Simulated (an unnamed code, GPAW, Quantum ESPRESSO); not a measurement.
# Monolayer T-HfS2: surface electronic structure, part 6 of 8

Aim: the bands that angle-resolved photoemission would see on monolayer T-HfS2, and the vacuum level.

unnamed code, Quantum ESPRESSO 7.5 and GPAW 26.7.0; DFT, PBE, plane-wave PAW, default files, scalar-relativistic (the session's first sound run).

So far. Step 4 (Bands by layer): The largest force component on a free atom is 0.084 eV/Å. The relaxation held a dispersion term that this run leaves out, so the two needn't agree; the term doesn't enter the levels.

### 9. Quantum ESPRESSO: bands

Level of this step: DFT, PBE, plane waves, ultrasoft GBRV pseudopotentials, scalar-relativistic (Quantum ESPRESSO).

The bands are solved at chosen points on the fixed potential, and their plane-wave coefficients give each state's share by layer.

Input file bands.in:

```
&control
  calculation = 'bands'
  prefix = 'pes'
  outdir = './tmp'
  pseudo_dir = './pp'
  verbosity = 'high'
/
&system
  ibrav = 0
  nat = 3
  ntyp = 2
  ecutwfc = 40.0
  ecutrho = 200.0
  occupations = 'smearing'
  nbnd = 20
  smearing = 'fd'
  degauss = 0.00147
/
&electrons
  conv_thr = 1.8e-08
  mixing_beta = 0.3
  electron_maxstep = 120
  mixing_mode = 'local-TF'
  diago_full_acc = .true.
/
ATOMIC_SPECIES
S 32.0600 s_pbe_v1.4.uspp.F.UPF
Hf 178.4900 hf_pbe_v1.uspp.F.UPF
CELL_PARAMETERS angstrom
 3.639664180 0.000000000 0.000000000
 -1.819832090 3.152041641 0.000000000
 0.000000000 0.000000000 17.858806214
ATOMIC_POSITIONS crystal
S 0.333333333 0.666666667 0.580896635
Hf 0.000000000 -0.000000000 0.500000000
S 0.666666667 0.333333333 0.419103365
K_POINTS crystal
48
 0.33333333 0.33333333 0.00000000 1
 0.31666667 0.31666667 0.00000000 1
 0.30000000 0.30000000 0.00000000 1
 0.28333333 0.28333333 0.00000000 1
 0.26666667 0.26666667 0.00000000 1
 0.25000000 0.25000000 0.00000000 1
 ! [... 40 more points ...]
 0.36666667 0.26666667 0.00000000 1
 0.35000000 0.30000000 0.00000000 1
```

On the command line:

```bash
> OMP_NUM_THREADS=1 mpirun -n 4 pw.x -nk 4 -in bands.in > bands.out
```

Output:

```text
[banner, memory and clock lines left out]
Program PWSCF v.7.5 starts

          URL

     Atomic positions and unit cell read from directory:
     ./tmp/pes.save/

     Message from routine setup:
     using ibrav=0 with symmetry is DISCOURAGED, use correct ibrav instead

     G-vector sticks info

     bravais-lattice index     =            0
     lattice parameter (alat)  =       6.8780  a.u.
     unit-cell volume          =    1382.6183 (a.u.)^3
     number of atoms/cell      =            3
     number of atomic types    =            2
     number of electrons       =        24.00
     number of Kohn-Sham states=           20
     kinetic-energy cutoff     =      40.0000  Ry
     charge density cutoff     =     200.0000  Ry
     Exchange-correlation= SLA  PW   PBE  PBE
                           (   1   4   3   4   0   0   0)

     celldm(1)=   6.877968  celldm(2)=   0.000000  celldm(3)=   0.000000
     celldm(4)=   0.000000  celldm(5)=   0.000000  celldm(6)=   0.000000

     crystal axes: (cart. coord. in units of alat)
               a(1) = (   1.000000   0.000000   0.000000 )
               a(2) = (  -0.500000   0.866025   0.000000 )
               a(3) = (   0.000000   0.000000   4.906718 )

     reciprocal axes: (cart. coord. in units 2 pi/alat)
               b(1) = (  1.000000  0.577350 -0.000000 )
               b(2) = (  0.000000  1.154701  0.000000 )
               b(3) = (  0.000000 -0.000000  0.203802 )

     PseudoPot. # 1 for S  read from file:
     ./pp/s_pbe_v1.4.uspp.F.UPF
     Pseudo is Ultrasoft + core correction, Zval =  6.0
     Generated by new atomic code, or converted to UPF format
     Using radial grid of  907 points,  6 beta functions with:
                l(1) =   0
                l(2) =   0
                l(3) =   1
                l(4) =   1
                l(5) =   2
                l(6) =   2
     Q(r) pseudized with  8 coefficients,  rinner =    1.300   1.300   1.300
                                                       1.300   1.300

     PseudoPot. # 2 for Hf read from file:
     ./pp/hf_pbe_v1.uspp.F.UPF
     Pseudo is Ultrasoft + core correction, Zval = 12.0
     Generated by new atomic code, or converted to UPF format
     Using radial grid of  921 points,  8 beta functions with:
                l(1) =   0
                l(2) =   0
                l(3) =   0
                l(4) =   1
                l(5) =   1
                l(6) =   2
                l(7) =   2
                l(8) =   3
     Q(r) pseudized with  6 coefficients,  rinner =    1.200   1.200   1.200
                                                       1.200   1.200   1.200
                                                       1.200

     atomic species   valence    mass     pseudopotential
     S                 6.00    32.06000     S ( 1.00)
     Hf               12.00   178.49000     Hf( 1.00)

     12 Sym. Ops., with inversion, found

                                    s                        frac. trans.

      isym =  1     identity

 cryst.   s( 1) = (     1          0          0      )
                  (     0          1          0      )
                  (     0          0          1      )

 cart.    s( 1) = (  1.0000000  0.0000000  0.0000000 )
                  (  0.0000000  1.0000000  0.0000000 )
                  (  0.0000000  0.0000000  1.0000000 )

      isym =  2     180 deg rotation - cart. axis [1,0,0]

 cryst.   s( 2) = (     1          0          0      )
                  (    -1         -1          0      )
                  (     0          0         -1      )

 cart.    s( 2) = (  1.0000000  0.0000000  0.0000000 )
                  (  0.0000000 -1.0000000  0.0000000 )
                  (  0.0000000  0.0000000 -1.0000000 )

      isym =  3     120 deg rotation - cryst. axis [0,0,1]

 cryst.   s( 3) = (     0          1          0      )
                  (    -1         -1          0      )
                  (     0          0          1      )

 cart.    s( 3) = ( -0.5000000 -0.8660254  0.0000000 )
                  (  0.8660254 -0.5000000  0.0000000 )
                  (  0.0000000  0.0000000  1.0000000 )

      isym =  4     120 deg rotation - cryst. axis [0,0,-1]

 cryst.   s( 4) = (    -1         -1          0      )
                  (     1          0          0      )
                  (     0          0          1      )

 cart.    s( 4) = ( -0.5000000  0.8660254  0.0000000 )
                  ( -0.8660254 -0.5000000  0.0000000 )
                  (  0.0000000  0.0000000  1.0000000 )

      isym =  5     180 deg rotation - cryst. axis [0,1,0]

 cryst.   s( 5) = (    -1         -1          0      )
[...]
cart.    s( 5) = ( -0.5000000 -0.8660254  0.0000000 )
[...]
isym =  6     180 deg rotation - cryst. axis [1,1,0]

 cryst.   s( 6) = (     0          1          0      )
[...]
cart.    s( 6) = ( -0.5000000  0.8660254  0.0000000 )
[...]
isym =  7     inversion

 cryst.   s( 7) = (    -1          0          0      )
[...]
cart.    s( 7) = ( -1.0000000  0.0000000  0.0000000 )
[...]
isym =  8     inv. 180 deg rotation - cart. axis [1,0,0]

 cryst.   s( 8) = (    -1          0          0      )
[...]
cart.    s( 8) = ( -1.0000000  0.0000000  0.0000000 )
[...]
isym =  9     inv. 120 deg rotation - cryst. axis [0,0,1]

 cryst.   s( 9) = (     0         -1          0      )
[...]
cart.    s( 9) = (  0.5000000  0.8660254  0.0000000 )
[...]
isym = 10     inv. 120 deg rotation - cryst. axis [0,0,-1]

 cryst.   s(10) = (     1          1          0      )
[...]
cart.    s(10) = (  0.5000000 -0.8660254  0.0000000 )
[...]
isym = 11     inv. 180 deg rotation - cryst. axis [0,1,0]

 cryst.   s(11) = (     1          1          0      )
                  (     0         -1          0      )
                  (     0          0          1      )

 cart.    s(11) = (  0.5000000  0.8660254  0.0000000 )
                  (  0.8660254 -0.5000000  0.0000000 )
                  (  0.0000000  0.0000000  1.0000000 )

      isym = 12     inv. 180 deg rotation - cryst. axis [1,1,0]

 cryst.   s(12) = (     0         -1          0      )
                  (    -1          0          0      )
                  (     0          0          1      )

 cart.    s(12) = (  0.5000000 -0.8660254  0.0000000 )
                  ( -0.8660254 -0.5000000  0.0000000 )
                  (  0.0000000  0.0000000  1.0000000 )

   Cartesian axes

     site n.     atom                  positions (alat units)
[...]
k(    8) = (   0.2166667   0.3752777   0.0000000), wk =   0.0416667
        k(    9) = (   0.2000000   0.3464102   0.0000000), wk =   0.0416667
        k(   10) = (   0.1833333   0.3175426   0.0000000), wk =   0.0416667
        k(   11) = (   0.1666667   0.2886751   0.0000000), wk =   0.0416667
        k(   12) = (   0.1500000   0.2598076   0.0000000), wk =   0.0416667
        k(   13) = (   0.1333333   0.2309401   0.0000000), wk =   0.0416667
        k(   14) = (   0.1166667   0.2020726   0.0000000), wk =   0.0416667
        k(   15) = (   0.1000000   0.1732051   0.0000000), wk =   0.0416667
        k(   16) = (   0.0833333   0.1443376   0.0000000), wk =   0.0416667
[...]
cryst. coord.
[...]
k(   41) = (   0.4666667   0.0666667   0.0000000), wk =   0.0416667
        k(   42) = (   0.4500000   0.1000000   0.0000000), wk =   0.0416667
        k(   43) = (   0.4333333   0.1333333   0.0000000), wk =   0.0416667
        k(   44) = (   0.4166667   0.1666667   0.0000000), wk =   0.0416667
        k(   45) = (   0.4000000   0.2000000   0.0000000), wk =   0.0416667
        k(   46) = (   0.3833333   0.2333333   0.0000000), wk =   0.0416667
        k(   47) = (   0.3666667   0.2666667   0.0000000), wk =   0.0416667
        k(   48) = (   0.3500000   0.3000000   0.0000000), wk =   0.0416667

     Dense  grid:    66079 G-vectors     FFT dimensions: (  32,  32, 160)

     Smooth grid:    47145 G-vectors     FFT dimensions: (  27,  27, 135)

     Check: negative core charge=   -0.000015

     The potential is recalculated from file :
     ./tmp/pes.save/charge-density

     negative rho (up, down):  1.110E-01 0.000E+00
     Starting wfcs are   21 randomized atomic wfcs

     Band Structure Calculation
     Davidson diagonalization with overlap

     Computing kpt #:     1  of    12 on this pool

     Computing kpt #:     2  of    12 on this pool

     Computing kpt #:     3  of    12 on this pool

     Computing kpt #:     4  of    12 on this pool

     Computing kpt #:     5  of    12 on this pool

     Computing kpt #:     6  of    12 on this pool

     Computing kpt #:     7  of    12 on this pool

     Computing kpt #:     8  of    12 on this pool

     Computing kpt #:     9  of    12 on this pool

     Computing kpt #:    10  of    12 on this pool

     Computing kpt #:    11  of    12 on this pool

     Computing kpt #:    12  of    12 on this pool

     ethr =  7.50E-11,  avg # of iterations = 59.9

     End of band structure calculation

          k = 0.3333 0.5774 0.0000 (  5907 PWs)   bands (ev):

   -63.8946 -32.5794 -32.5794 -32.5171 -13.3197 -13.3197  -5.6656  -5.3513
    -5.3513  -3.7851  -3.7851  -3.7111   0.8519   1.6961   1.6961   3.9879
     3.9879   5.9853   7.0812   7.2040

          k = 0.3167 0.5485 0.0000 (  5899 PWs)   bands (ev):

   -63.8947 -32.5883 -32.5694 -32.5172 -13.3409 -13.3053  -5.7342  -5.3525
    -5.2558  -3.8553  -3.7929  -3.6349   0.8367   1.5979   1.8053   3.8062
     4.1913   5.9770   6.8525   7.0962

          k = 0.3000 0.5196 0.0000 (  5911 PWs)   bands (ev):

   -63.8947 -32.5953 -32.5594 -32.5177 -13.3603 -13.3079  -5.8313  -5.3469
    -5.0902  -3.9387  -3.8239  -3.5230   0.8077   1.4938   1.9216   3.6502
     4.4100   5.9574   6.5736   6.8928

          k = 0.2833 0.4907 0.0000 (  5907 PWs)   bands (ev):

   -63.8949 -32.5999 -32.5493 -32.5184 -13.3774 -13.3296  -5.8964  -5.3383
    -4.9173  -4.0016  -3.8792  -3.4008   0.7767   1.3867   2.0216   3.5303
     4.6171   5.9308   6.3056   6.6415

          k = 0.2667 0.4619 0.0000 (  5923 PWs)   bands (ev):

   -63.8951 -32.6020 -32.5394 -32.5196 -13.3917 -13.3717  -5.9178  -5.3311
    -4.7537  -4.0348  -3.9562  -3.2711   0.7438   1.2790   2.0986   3.4433
     4.7680   5.8916   6.0786   6.3811

          k = 0.2500 0.4330 0.0000 (  5937 PWs)   bands (ev):

   -63.8954 -32.6013 -32.5302 -32.5206 -13.4341 -13.4029  -5.8937  -5.3281
    -4.6110  -4.0476  -4.0321  -3.1359   0.7048   1.1726   2.1596   3.3714
     4.7969   5.8010   5.9326   6.1599

          k = 0.2333 0.4041 0.0000 (  5939 PWs)   bands (ev):

   -63.8958 -32.5978 -32.5258 -32.5175 -13.5152 -13.4109  -5.8263  -5.3295
    -4.5071  -4.1351  -3.9912  -2.9980   0.6577   1.0694   2.2150   3.2936
     4.6715   5.5951   5.8546   6.0529

          k = 0.2167 0.3753 0.0000 (  5929 PWs)   bands (ev):

   -63.8962 -32.5915 -32.5271 -32.5093 -13.6125 -13.4157  -5.7215  -5.3325
    -4.4798  -4.1764  -3.9131  -2.8612   0.6055   0.9714   2.2649   3.2039
     4.4416   5.3238   5.7475   6.0195

          k = 0.2000 0.3464 0.0000 (  5921 PWs)   bands (ev):

[...]
4.1681   5.0452   5.5630   5.9548

          k = 0.1833 0.3175 0.0000 (  5925 PWs)   bands (ev):

[...]
3.8871   4.7773   5.3310   5.7698

          k = 0.1667 0.2887 0.0000 (  5891 PWs)   bands (ev):

[...]
3.6211   4.5262   5.0863   5.5419

          k = 0.1500 0.2598 0.0000 (  5895 PWs)   bands (ev):

[...]
3.3879   4.2944   4.8479   5.3057

          k = 0.1333 0.2309 0.0000 (  5893 PWs)   bands (ev):

[...]
3.2388   4.0832   4.6248   5.0685

          k = 0.1167 0.2021 0.0000 (  5873 PWs)   bands (ev):

[...]
3.3320   3.8942   4.4210   4.8322

          k = 0.1000 0.1732 0.0000 (  5857 PWs)   bands (ev):

[...]
3.4141   3.7342   4.2386   4.5996

          k = 0.0833 0.1443 0.0000 (  5843 PWs)   bands (ev):

[...]
3.4379   3.6429   4.0786   4.3777

[...]
k = 0.4667 0.3464 0.0000 (  5926 PWs)   bands (ev):

[...]
4.5447   4.6450   5.4567   6.5452

          k = 0.4500 0.3753 0.0000 (  5897 PWs)   bands (ev):

[...]
4.6010   4.8709   5.4841   6.7352

          k = 0.4333 0.4041 0.0000 (  5919 PWs)   bands (ev):

[...]
4.6494   5.1391   5.5366   6.9436

          k = 0.4167 0.4330 0.0000 (  5899 PWs)   bands (ev):

[...]
4.6604   5.4407   5.6232   7.0102

          k = 0.4000 0.4619 0.0000 (  5901 PWs)   bands (ev):

   -63.8949 -32.6142 -32.5335 -32.5187 -13.4772 -13.2320  -6.2115  -5.2346
    -4.5460  -4.0885  -3.8611  -3.3645   0.3858   1.8088   1.9647   3.6392
     4.6138   5.7363   5.7666   7.0165

          k = 0.3833 0.4907 0.0000 (  5911 PWs)   bands (ev):

   -63.8948 -32.6065 -32.5455 -32.5181 -13.4304 -13.2528  -6.0631  -5.2816
    -4.7987  -4.0165  -3.8473  -3.4429   0.5782   1.7054   1.9186   3.6380
     4.5091   5.8480   6.1085   7.0573

          k = 0.3667 0.5196 0.0000 (  5909 PWs)   bands (ev):

   -63.8947 -32.5981 -32.5575 -32.5175 -13.3860 -13.2749  -5.9043  -5.3170
    -5.0440  -3.9372  -3.8203  -3.5358   0.7323   1.6365   1.8593   3.6987
     4.3582   5.9301   6.4583   7.1313

          k = 0.3500 0.5485 0.0000 (  5903 PWs)   bands (ev):

   -63.8946 -32.5890 -32.5689 -32.5172 -13.3478 -13.2975  -5.7500  -5.3400
    -5.2521  -3.8516  -3.7964  -3.6361   0.8255   1.6305   1.7845   3.8188
     4.1782   5.9734   6.8053   7.2011

     XML data file, pseudopotentials, collected wavefunctions

```

A(k,E), total over k along the path and E. Zero: valence-band maximum.

Values in eV⁻¹, 12 rows by 16 columns, each cell a mean:
```
0.32 0.65 0.97 1.25 1.52 1.65 1.42 1.58 1.35 1.01 0.54 0.40 0.45 0.37 0.37 0.30
1.47 1.10 0.81 0.85 0.84 0.42 0.28 0.32 0.63 1.19 1.47 1.40 1.33 1.41 1.50 1.50
1.02 1.30 1.46 1.43 1.46 1.57 1.28 1.45 1.37 0.69 0.25 0.16 0.14 0.18 0.64 0.98
0.14 0.16 0.23 0.35 0.49 0.87 1.31 1.10 0.84 0.82 0.76 0.67 0.64 0.75 0.41 0.14
0.08 0.08 0.10 0.14 0.19 0.28 0.55 0.39 0.23 0.21 0.23 0.29 0.32 0.16 0.09 0.08
0.15 0.22 0.58 0.86 1.28 1.99 1.86 2.04 1.66 1.33 0.94 0.53 0.45 0.28 0.19 0.15
1.90 1.53 1.17 1.24 1.25 0.61 0.50 0.48 0.94 0.78 1.05 1.51 1.60 1.75 1.67 1.91
1.03 1.78 1.88 1.60 1.32 1.46 1.53 1.51 1.36 1.67 1.80 1.85 1.97 1.88 1.80 1.06
2.06 1.56 1.54 1.52 1.34 0.96 0.78 0.85 1.17 1.41 1.28 0.72 0.50 0.64 1.08 2.01
0.23 0.28 0.19 0.13 0.14 0.21 0.29 0.25 0.16 0.14 0.29 0.73 0.79 0.78 0.62 0.24
0.06 0.06 0.05 0.05 0.04 0.05 0.05 0.05 0.05 0.05 0.05 0.08 0.10 0.09 0.07 0.06
0.03 0.03 0.03 0.02 0.02 0.02 0.02 0.02 0.02 0.02 0.03 0.03 0.03 0.03 0.03 0.03
```
Columns: k along the path (Å⁻¹) from 0 to 2.72; rows upwards: E (eV) from -7.26 to 5.40.

Peaks of A(k,E) at the labelled points: for each region the eleven nearest the zero at most, each over 6 % of that point's highest, and the highest may be left out; weight and spread sum the levels within three half widths or 0.3 eV, so near peaks share levels. Peaks of the spectral function, the first 40 of 50 rows:

```
point  weight on  E (eV)  A (1/eV)  weight near the peak  rms spread of levels (eV)
    K      total    -3.4     3.729                     3                      0.148
    K      total   -1.78     4.706                     3                      0.035
    K      total    2.84     1.785                     1                          0
    K      total    3.66     3.295                     2                          0
    K        top    -3.4     0.991                 0.809                       0.15
    K        top   -1.78     1.434                 0.918                      0.036
    K        top    2.84     0.176                 0.093                          0
    K        top    3.66     0.416                 0.253                          0
    K     middle   -3.38     0.705                 0.543                      0.143
    K     middle    -1.8     0.955                 0.596                      0.022
    K     middle    2.84     0.949                 0.534                          0
    K     middle    3.66     1.788                  1.09                          0
    Γ      total      -4     1.675                     1                          0
    Γ      total   -2.58     3.261                     2                          0
    Γ      total   -0.86     1.828                     1                          0
    Γ      total       0     3.335                     2                          0
    Γ      total    2.12     3.355                     2                          0
    Γ      total    2.84     1.878                     1                          0
    Γ      total    5.06     2.148                     2                      0.293
    Γ        top      -4     0.422                 0.254                          0
    Γ        top   -2.58     0.642                  0.39                          0
    Γ        top   -0.84     0.519                 0.281                          0
    Γ        top       0     1.166                 0.711                          0
    Γ        top    2.12     0.304                 0.163                          0
    Γ        top    2.84     0.396                 0.226                          0
    Γ        top    5.06     0.577                 0.583                      0.292
    Γ     middle      -4     0.616                 0.372                          0
    Γ     middle   -2.58     1.042                 0.643                          0
    Γ     middle   -0.86     0.291                 0.162                          0
    Γ     middle       0     0.198                   0.1                          0
    Γ     middle    2.12     1.697                 1.048                          0
    Γ     middle    2.84     0.474                 0.219                          0
    M      total   -4.68     1.647                     1                          0
    M      total   -2.96      1.93                     2                      0.301
    M      total    -2.3     3.096                     2                      0.068
    M      total   -1.16     2.645                     2                      0.104
    M      total    1.32     1.647                     1                          0
    M      total    4.18     3.172                     2                      0.027
    M        top   -4.68     0.413                 0.249                          0
    M        top   -2.96       0.6                 0.577                      0.299
```

(Continued in part 7 of 8.)

[Logs are printed without paths, hosts, clocks, repeated set-up lines and the standing remarks that a program may print on its own settings, such as how far it seeks lower states.]

[Hosts, paths, dates, database ids (printed as entryN), source tags and the programs' standing remarks are cut or masked in the printed files.]

[Maps of the electrostatic potential energy from the unnamed code leave out the sawtooth potential of an applied field or a dipole correction, so their vacuum need not be flat; work functions include it.]
